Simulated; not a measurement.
## BP (F-43m):B_i (6-fold void), thermodynamic levels from a 54-atom cell

Wanted: the transition levels of a self-interstitial in BP (F-43m), from a cell of 54 host atoms with 1 B put in.

Calculated with an electronic-structure code; place-levels on r2SCAN runs: charge-transition levels and formation energies with image-charge correction and potential alignment at the atomic sites; PAW set soft_1.

## (1) Set-up

The cell holds 55 atoms: 28 B and 27 P. Cell: a = 9.623 Å, b = 9.623 Å, c = 9.623 Å, α = 60.0°, β = 60.0°, γ = 60.0°. It derives from BP (space group F-43m). Nearest the centre at fractional (0.792, 0.125, 0.292): B55 at 0.00 Å, P38 at 1.88 Å, B3 at 1.88 Å, B45 at 1.88 Å, P50 at 1.88 Å, P20 at 1.88 Å, B39 at 1.88 Å, P52 at 2.95 Å.

Coordinates:

```xyz
55
Lattice="0.0000 6.8046 6.8046 6.8046 0.0000 6.8046 6.8046 6.8046 0.0000" Properties=species:S:1:pos:R:3 pbc="T T T"
B     0.0000    0.0000    0.0000
P     3.4023    3.4023    3.4023
B     2.2682    2.2682    0.0000
P     5.6705    5.6705    3.4023
B     4.5364    4.5364    0.0000
P     7.9386    7.9386    3.4023
B     2.2682    0.0000    2.2682
P     5.6705    3.4023    5.6705
B     4.5364    2.2682    2.2682
P     7.9386    5.6705    5.6705
B     6.8046    4.5364    2.2682
P    10.2068    7.9386    5.6705
B     4.5364    0.0000    4.5364
P     7.9386    3.4023    7.9386
B     6.8046    2.2682    4.5364
P    10.2068    5.6705    7.9386
B     9.0727    4.5364    4.5364
P    12.4750    7.9386    7.9386
B     0.0000    2.2682    2.2682
P     3.4023    5.6705    5.6705
B     2.2682    4.5364    2.2682
P     5.6705    7.9386    5.6705
B     4.5364    6.8046    2.2682
P     7.9386   10.2068    5.6705
B     2.2682    2.2682    4.5364
P     5.6705    5.6705    7.9386
B     4.5364    4.5364    4.5364
P     7.9386    7.9386    7.9386
B     6.8046    6.8046    4.5364
P    10.2068   10.2068    7.9386
B     4.5364    2.2682    6.8046
P     7.9386    5.6705   10.2068
B     6.8046    4.5364    6.8046
P    10.2068    7.9386   10.2068
B     9.0727    6.8046    6.8046
P    12.4750   10.2068   10.2068
B     0.0000    4.5364    4.5364
P     3.4023    7.9386    7.9386
B     2.2682    6.8046    4.5364
P     5.6705   10.2068    7.9386
B     4.5364    9.0727    4.5364
P     7.9386   12.4750    7.9386
B     2.2682    4.5364    6.8046
P     5.6705    7.9386   10.2068
B     4.5364    6.8046    6.8046
P     7.9386   10.2068   10.2068
B     6.8046    9.0727    6.8046
P    10.2068   12.4750   10.2068
B     4.5364    4.5364    9.0727
P     7.9386    7.9386   12.4750
B     6.8046    6.8046    9.0727
P    10.2068   10.2068   12.4750
B     9.0727    9.0727    9.0727
P    12.4750   12.4750   12.4750
B     2.8352    7.3716    6.2375
```

Known beforehand: the electronic dielectric constant, 9.31, and the static one, 9.42, computed on the host (DFPT, PBEsol, on the r2SCAN cell), and a cell off the functional's own equilibrium shifts the ionic part.

The cell's shortest repeat is 9.6 Å.

## (2) The runs of each charge state

Levels follow from differences of total energies between charge states, each relaxed by itself.

Each atom starts 0.05 Å or so off its site in a random direction: a symmetric start keeps its symmetry, and would miss off-centre moves and Jahn–Teller distortions. Forces are taken on a 2×2×2 shifted mesh. The cell holds 1 electron fewer than the neutral one, with a uniform background that keeps it neutral on the whole.

The sampling was tested on the host first: at the k-points planned (1x1x1 shifted 0.25 0.25 0.25) its energy lies 0.152 eV an atom from the dense-mesh value, so the final energies take a denser sampling.

One state's input; the others differ in charge, spin, start and seed, and in occupations where the table says so.

Input file qp1.relax/input.yaml:

```yaml
crystal:
  lattice:
    - [0.0, 2.26818541, 2.26818541]
    - [2.26818541, 0.0, 2.26818541]
    - [2.26818541, 2.26818541, 0.0]
  atoms:
    - { symbol: B, position: [0.0, 0.0, 0.0] }
    - { symbol: P, position: [0.75, 0.75, 0.75] }
  supercell: [3, 3, 3]
  defects:
    - { interstitial: { symbol: B, position: [0.791667, 0.125, 0.291667] } }
total_charge: 1
basis:
  ecutwfc: 500
  xc_grid: 2
hamiltonian:
  xc: r2scan
  pseudopotentials: { kind: paw, paw: { folder: soft_1 } }
kpoints:
  mp_grid: { grid: [2, 2, 2], shift: [0.5, 0.5, 0.5] }
scf:
  occupations: { method: fixed }
  max_iter: 80
output:
  forces: true
  charged_corrections: { epsilon: 9.31, static_epsilon: 9.42 }
relax:
  f_tol: 0.02
  max_steps: 80
  random_displacement: { amplitude: 0.05, seed: 1397 }
checkpoint:
  write: "../qp1.relax.run"
  compress: false
  write_wavefunctions: true
  write_every: 100000
```

Launch:

```
$ dft run input.yaml --threads 4 --pin off --max-ram 7536MiB --backend cpu --events-out ev --progress --plain --runs-dir out
```

The run of this state that the levels use, under r2SCAN:

Input file qp1.point/input.yaml:

```yaml
crystal:
  checkpoint: "../qp1.relax.run"
  host: checkpoint
total_charge: 1
basis:
  ecutwfc: 500
  xc_grid: 2
hamiltonian:
  xc: r2scan
  pseudopotentials: { kind: paw, paw: { folder: soft_1 } }
kpoints:
  mp_grid: { grid: [2, 2, 2], shift: [0.5, 0.5, 0.5] }
scf:
  occupations: { method: fixed }
  max_iter: 80
output:
  forces: true
  eigenvalues: true
  charged_corrections:
    epsilon: 9.31
    static_epsilon: 9.42
    defect_position: [0.791667, 0.125, 0.291667]
  eigenstates: { localisation: true }
  populations: true
  band_densities: [{ bands: [v1, v1] }, { bands: [c1, c1] }]
  write_density: true
  write_potential: true
  volumetric_format: npy
checkpoint:
  read: "../qp1.relax.run"
  write: "../qp1.point.run"
  compress: false
  write_wavefunctions: false
  write_every: 100000
```

Relaxations under r2SCAN at a 2×2×2 shifted mesh; times on 4 threads of Intel Xeon Platinum 8259CL at 2.50GHz (Skylake/Cascade Lake), shared host:

```tsv
charge	moment (μB)	occupations	outcome	steps	largest displacement against the far atoms (Å)	time
0	1	fixed	converged	7	0.09	7.7 min
+1	0	fixed	converged	6	0.11	2.7 min
+2	1	fixed	converged	6	0.15	6.7 min
+3	0	fixed	converged	7	0.38	3.1 min
+1	2	fixed	converged	5	0.12	5.9 min
+3	2	fixed	converged	6	0.15	8 min
```

Single points under r2SCAN at a 2×2×2 shifted mesh; times on 4 threads of Intel Xeon Platinum 8259CL at 2.50GHz (Skylake/Cascade Lake), shared host:

```tsv
charge	moment (μB)	occupations	outcome	time
0	1	fixed	converged	65 s
+1	0	fixed	converged	28 s
+2	1	fixed	converged	64 s
+3	0	fixed	converged	22 s
+1	2	fixed	converged	60 s
+3	2	fixed	converged	54 s
```

Distances (Å) from B55 to the nearest atoms after relaxation with r2SCAN:

```tsv
charge	moment (μB)	1.	2.	3.	4.	5.	6.
0	1	B 1.85	B 1.85	B 1.86	P 1.94	P 1.95	P 1.95
+1	0	B 1.86	B 1.86	B 1.86	P 1.94	P 1.94	P 1.94
+1	2	B 1.85	B 1.85	B 1.86	P 2.00	P 2.01	P 2.01
+2	1	B 1.85	B 1.85	B 1.85	P 2.00	P 2.00	P 2.00
+3	0	B 1.80	B 1.80	B 1.82	P 2.09	P 2.10	P 2.10
+3	2	B 1.85	B 1.85	B 1.85	P 2.00	P 2.00	P 2.00
```

## (3) Levels against the band edges, r2SCAN

A charged cell interacts with its images and the background, and its potential has another zero than the host's. place-levels removes the first by a point-charge model, screened by the static dielectric constant since the ions have relaxed around the charge, and the second by comparing potentials at atoms far from the defect.

The host is a run of the defect-free crystal in the same cutoffs, grids and k-points, so that basis and sampling errors cancel in part in the differences. The host is run in a cell of 2 atoms on a matching mesh. Its band edges are searched through the zone by a band path, so the gap is smaller than, or equal to, that on the mesh. Chemical potentials are energies per atom of B (alpha-rhombohedral (B12)), run with the same functional and cutoff.

Input file levels.point.yaml:

```yaml
host:
  run: host.point.run
states: [q0_M1.point.run, qp1.point.run, qp2_M1.point.run, qp3.point.run, qp1_M2.point.run, qp3_M2.point.run]
geometry_from:
  q0_M1.point.run: q0_M1.relax.run
  qp1.point.run: qp1.relax.run
  qp2_M1.point.run: qp2_M1.relax.run
  qp3.point.run: qp3.relax.run
  qp1_M2.point.run: qp1_M2.relax.run
  qp3_M2.point.run: qp3_M2.relax.run
  host.point.run: host.relax.run
chemical_potentials:
  B:
    energy: -156.554104
    dataset: <sha256 of the dataset>
epsilon: 9.31
static_epsilon: 9.42
vertical:
  - { from: qp1.point.run, to: qp1.point_neutral.run }
  - { from: qp2_M1.point.run, to: qp2_M1.point_neutral.run }
  - { from: qp3.point.run, to: qp3.point_neutral.run }
  - { from: qp1_M2.point.run, to: qp1_M2.point_neutral.run }
  - { from: qp3_M2.point.run, to: qp3_M2.point_neutral.run }
```

Launch:

```
$ dft place-levels levels.point.yaml -- --threads 4 --pin off --max-ram 7536MiB
```

Numbers of over 12 decimals in the logs are rounded to 6 here.

Log:

```text
[... repeated set-up lines and file paths are left out, and long positions are rounded to six places ...]
(+3/+2) 0.000 eV above the valence edge (-1.161 eV without the band-filling correction), 1.407 eV under the conduction edge; not on the lower envelope
(+2/+1) 0.280 eV beneath the valence edge, in the valence band; not on the lower envelope
(+1/0) 1.012 eV above the valence edge, 0.395 eV under the conduction edge
(+3/+1) 0.140 eV beneath the valence edge (-0.720 eV without the band-filling correction), in the valence band: charges between them are lowest nowhere
formation energy of charge +3: +6.025 eV with the Fermi level at the valence edge
formation energy of charge +2: +6.025 eV with the Fermi level at the valence edge
formation energy of charge +1: +5.745 eV with the Fermi level at the valence edge
formation energy of charge 0: +6.757 eV with the Fermi level at the valence edge
vertical +1 to 0: no energy, since no alignment is typed
  the change from vertical[0].from (qp1.point.run) to vertical[0].to (qp1.point_neutral.run): by its spins about the atoms it stands at 0.793 0.124 0.291, with an rms radius of about 3.0 Å (1.9 1.9 1.2 Å across the planes of the cell's vectors); [...]
vertical +2 to 0: no energy, since no alignment is typed
  the change from vertical[1].from (qp2_M1.point.run) to vertical[1].to (qp2_M1.point_neutral.run): by its potential at epsilon 9.31 it stands at 0.789 0.123 0.290, with an rms radius of about 2.6 Å (1.6 1.6 1.1 Å across the planes of the cell's vectors); [...]
vertical +3 to 0: no energy, since no alignment is typed
  the change from vertical[2].from (qp3.point.run) to vertical[2].to (qp3.point_neutral.run): by its potential at epsilon 9.31 it stands at 0.752 0.086 0.317, with an rms radius of about 2.8 Å (1.7 1.7 1.4 Å across the planes of the cell's vectors); [...]
vertical +1 to 0: no energy, since no alignment is typed
  the change from vertical[3].from (qp1_M2.point.run) to vertical[3].to (qp1_M2.point_neutral.run): by its spins about the atoms it stands at 0.788 0.122 0.310, with an rms radius of about 2.6 Å (1.5 1.5 1.5 Å across the planes of the cell's vectors); [...]
vertical +3 to 0: no energy, since no alignment is typed
  the change from vertical[4].from (qp3_M2.point.run) to vertical[4].to (qp3_M2.point_neutral.run): by its potential at epsilon 9.31 it stands at 0.788 0.122 0.290, with an rms radius of about 3.3 Å (2.0 2.0 1.7 Å across the planes of the cell's vectors); [...]
  edges by r2scan, gap 1.407 eV; the host is sampled to repeats of 19.25 Å
  the defect's cells are sampled to repeats of 19.25 Å, like sampling
  charge +3: -24927.6471 eV with its correction of +2.455 eV, at epsilon 9.42, aligned at sites: +0.0460 eV, mean over 16 atomic sites at or beyond 4.81 Å from the defect at [0.7917, 0.1250, 0.2917], with +0.000000 for the charge's moments and without [...]
[...]
charge 0: +0.000 eV for its dipole among its images, +0.000 omitted
  charge +3: states[5] (qp3_M2.point.run) stands 0.152 eV higher, with a moment of 2.00 μB against 0.00
  charge +1: states[4] (qp1_M2.point.run) stands 0.423 eV higher, with a moment of 2.00 μB against 0.00
  of states[3] (qp3.point.run): it parts from the run at its places by a charge that spreads by about 1.7 Å along one vector (1.4 Å or more is wide), by its potential at epsilon 9.31, taken for that of held ions (one typed too small widens it), where the cell [...]
  of states[2] (qp2_M1.point.run): it parts from the run at its places by a charge that spreads by about 1.6 Å along one vector (1.4 Å or more is wide), by its potential at epsilon 9.31, taken for that of held ions (one typed too small widens it), where the [...]
  of states[1] (qp1.point.run): it parts from the run at its places by a charge that spreads by about 1.9 Å along one vector (1.4 Å or more is wide), by the spins about the atoms, where the cell does not tell a trapped carrier from a band state. [...]
  of states[0] (q0_M1.point.run): its alignment with the host at atomic sites is doubtful: the mean over the far sites moves by -0.0514 eV from their farther parts to their nearer, more than 0.05 eV. [...]
  of states[5] (qp3_M2.point.run): it parts from the run at its places by a charge that spreads by about 2 Å along one vector (1.4 Å or more is wide), by its potential at epsilon 9.31, taken for that of held ions (one typed too small widens it), where the [...]
  of states[4] (qp1_M2.point.run): it parts from the run at its places by a charge that spreads by about 1.5 Å along one vector (1.4 Å or more is wide), by the spins about the atoms, where the cell does not tell a trapped carrier from a band state. [...]
  of vertical[0].from (qp1.point.run): it parts from the run at its places by a charge that spreads by about 1.9 Å along one vector (1.4 Å or more is wide), by the spins about the atoms, where the cell does not tell a trapped carrier from a band state. [...]
  of vertical[0].to (qp1.point_neutral.run): band_overlap_at_count; stability_check_not_made
  of vertical[1].from (qp2_M1.point.run): stability_check_not_made; [...]
  of vertical[1].to (qp2_M1.point_neutral.run): it set out from the moments of a save, which an earlier run chose (saved_moments_taken); stability_check_not_made
  of vertical[2].from (qp3.point.run): its displacements don't fall off away from the defect: farther atoms stand 0.011 Å off the host's places. [...]
  of vertical[2].to (qp3.point_neutral.run): its displacements don't fall off away from the defect: farther atoms stand 0.011 Å off the host's places. [...]
  of vertical[3].from (qp1_M2.point.run): its moments are held at its close (magnetization.spin_locking), by a field of 0.019 eV a Bohr magneton, and its energy and levels are of the state that this holds: a run that lets them go can end lower; [...]
  of vertical[3].to (qp1_M2.point_neutral.run): it set out from the moments of a save, which an earlier run chose (saved_moments_taken); stability_check_not_made
  of vertical[4].from (qp3_M2.point.run): its moments are held at its close (magnetization.spin_locking), by a field of 0.177 eV a Bohr magneton, and its energy and levels are of the state that this holds: a run that lets them go can end lower; [...]
  of vertical[4].to (qp3_M2.point_neutral.run): it set out from the moments of a save, which an earlier run chose (saved_moments_taken); stability_check_not_made
```

Elapsed: 0.98 s, on 4 threads of Intel Xeon Platinum 8259CL at 2.50GHz (Skylake/Cascade Lake), shared host.

Levels between the charges placed, in eV above the valence top:

```tsv
	gap (eV)	(+3/+2)	(+2/+1)	(+1/0)
r2SCAN	1.41	0.00	-0.28	1.01
```

Corrections by state:

```tsv
charge	moment (μB)	image terms and alignment (eV)	band filling (eV)	ε used	over the lowest of its charge, as the program ranks them, band filling apart (eV)
+3	0.0	2.455	-1.161	9.42	0.000
+2	1.0	1.251	-	9.42	0.000
+1	0.0	0.386	-	9.42	0.000
0	1.0	0.000	-	-	0.000
+3	2.0	2.225	-	9.42	0.152
+1	2.0	0.399	-	9.42	0.423
```

The charged structures listed were also run neutral, and place-levels reads from each pair, by the potential or the spins, how wide the charge is by which they differ; that can be the carrier of either run.

```tsv
charge	rms radius (Å)	spread where it is widest against the cell (Å)	wide from (Å)	reading
+3	2.8	1.72	1.36	wide
+2	2.6	1.65	1.36	wide
+1	3.0	1.94	1.36	wide
```

The neutral runs of these pairs need not share the spin of the lowest neutral state, and very wide values only mean spread over the cell.

From the program's caveats on the states, each cut to its opening words:

- charge +3: it parts from the run at its places by a charge that spreads by about 1.7 Å along one vector (1.4 Å or more is wide), by its potential at epsilon 9.31, taken [...]
- charge +3: a band-filling correction moves a carrier to the host's band edge, which changes its energy by -1.161 eV
- charge +3: its alignment with the host at atomic sites is doubtful: the mean over the far sites moves by -0.1352 eV from their farther parts to their nearer, more than [...]
- charge +3: its displacements don't fall off away from the defect: farther atoms stand 0.011 Å off the host's places
- charge +2 (1 μB): it parts from the run at its places by a charge that spreads by about 1.6 Å along one vector (1.4 Å or more is wide), by its potential at epsilon 9.31, taken [...]
- charge +2 (1 μB): its alignment with the host at atomic sites is doubtful: the mean over the far sites moves by -0.1437 eV from their farther parts to their nearer, more than [...]
- charge +2 (1 μB), 0 (1 μB), +3 (2 μB), +1 (2 μB): flagged: stability check not made
- charge +1: it parts from the run at its places by a charge that spreads by about 1.9 Å along one vector (1.4 Å or more is wide), by the spins about the atoms, where the [...]
- charge +1: its alignment with the host at atomic sites is doubtful: the mean over the far sites moves by -0.1052 eV from their farther parts to their nearer, more than [...]
- charge 0 (1 μB): its alignment with the host at atomic sites is doubtful: the mean over the far sites moves by -0.0514 eV from their farther parts to their nearer, more than [...]
- charge +3 (2 μB): it parts from the run at its places by a charge that spreads by about 2 Å along one vector (1.4 Å or more is wide), by its potential at epsilon 9.31, taken for [...]
- charge +3 (2 μB): its alignment with the host at atomic sites is doubtful: the mean over the far sites moves by -0.0757 eV from their farther parts to their nearer, more than [...]
- charge +3 (2 μB): the far atoms show a dipole or second moment of the defect's charge, for which the correction takes or leaves out 0.078 eV: further moments aren't read, and [...]
- charge +3 (2 μB): its moments are held at its close (magnetization.spin_locking), by a field of 0.177 eV a Bohr magneton, and its energy and levels are of the state that this [...]

The host's formation energy from the elements is -0.484 eV per atom; it sets how far the chemical potentials can move.

Limit set by the element alone; other compounds of these elements are not counted. Chemical potentials from the elements' reference states: B 0.00 eV, P -0.97 eV. Formation energies (B-rich), with the Fermi level at the valence top and at the conduction bottom (gap 1.41 eV):

```tsv
charge	at valence top (eV)	at conduction bottom (eV)	correction included (eV)
+3	6.03	10.25	1.29
+2	6.03	8.84	1.25
+1	5.75	7.15	0.39
0	6.76	6.76	0.00
```

(Fermi level (eV), lowest formation energy (eV)): (0.00, 5.75), (0.13, 5.87), (0.26, 6.00), (0.38, 6.13), (0.51, 6.26), (0.64, 6.38), (0.77, 6.51), (0.90, 6.64), (1.02, 6.76), (1.15, 6.76), (1.28, 6.76), (1.41, 6.76)

Limit set by the element alone; other compounds of these elements are not counted. Chemical potentials from the elements' reference states: P 0.00 eV, B -0.97 eV. Formation energies (P-rich), with the Fermi level at the valence top and at the conduction bottom (gap 1.41 eV):

```tsv
charge	at valence top (eV)	at conduction bottom (eV)	correction included (eV)
+3	6.99	11.21	1.29
+2	6.99	9.81	1.25
+1	6.71	8.12	0.39
0	7.73	7.73	0.00
```

```tsv
Fermi level (eV)	lowest formation energy (eV)
0.00	6.71
0.13	6.84
0.26	6.97
0.38	7.10
0.51	7.22
0.64	7.35
0.77	7.48
0.90	7.61
1.02	7.73
1.15	7.73
1.28	7.73
1.41	7.73
```

## (4) Results

```
gap of the host                                                          : 1.41 eV (r2SCAN)
level (plus 3/plus 2)                                                    : 0.00 eV above the valence top, not a change between lowest states (-1.16 eV above the valence top without the band-filling term)
level (plus 2/plus 1)                                                    : 0.28 eV below the valence top, not a change between lowest states
level (plus 1/0)                                                         : 1.01 eV above the valence top
lowest of the charges placed, just above the valence top (0.02 eV)       : +1
lowest of the charges placed, just below the conduction bottom (0.02 eV) : 0
lowest formation energy at mid-gap of the charges run, B-rich            : 6.45 eV
lowest formation energy at mid-gap of the charges run, P-rich            : 7.42 eV
```

What this shows: Of the charges placed (0, +1, +2 and +3), the lowest changes at 1.01 eV (+1/0) above the valence top, in a gap of 1.41 eV. Charges below 0 were not placed, so these runs say nothing of levels that involve them. States placed: +3 at 0 μB and 2 μB; +2 at 1 μB; +1 at 0 μB and 2 μB; 0 at 1 μB. Other spin states or structures, where not listed, weren't placed. The program finds carriers beyond a band edge of the host and adds a band-filling term at charge +3 (-1.16 eV); steps to such a charge show no bound level, and a defect level inside a band would be read the same way. Corrections reach 2.5 eV, so the cell is small for these charges and their levels are rough. The program doubts the alignment of potentials for at least one state, a sign that the cell is small. What this leaves open: r2SCAN makes the gap too small and tends to spread out bound carriers.

[Logs are printed without paths, hosts, clocks, repeated set-up lines and the standing remarks that a program may print on its own settings, such as how far it seeks lower states.]

[Hosts, paths, dates, database ids (printed as entryN), source tags and the programs' standing remarks are cut or masked in the printed files.]

[Where a table of states has a column of steps, it counts the stored structures, which are thinned; the runs took as many ionic steps or more.]

[A defect's name tells the site on which it was built; relaxed atoms can leave that site.]

[For some hosts the program warned that the k-mesh of the response run may be too coarse for force constants and the static dielectric constant; such warnings are not shown here.]
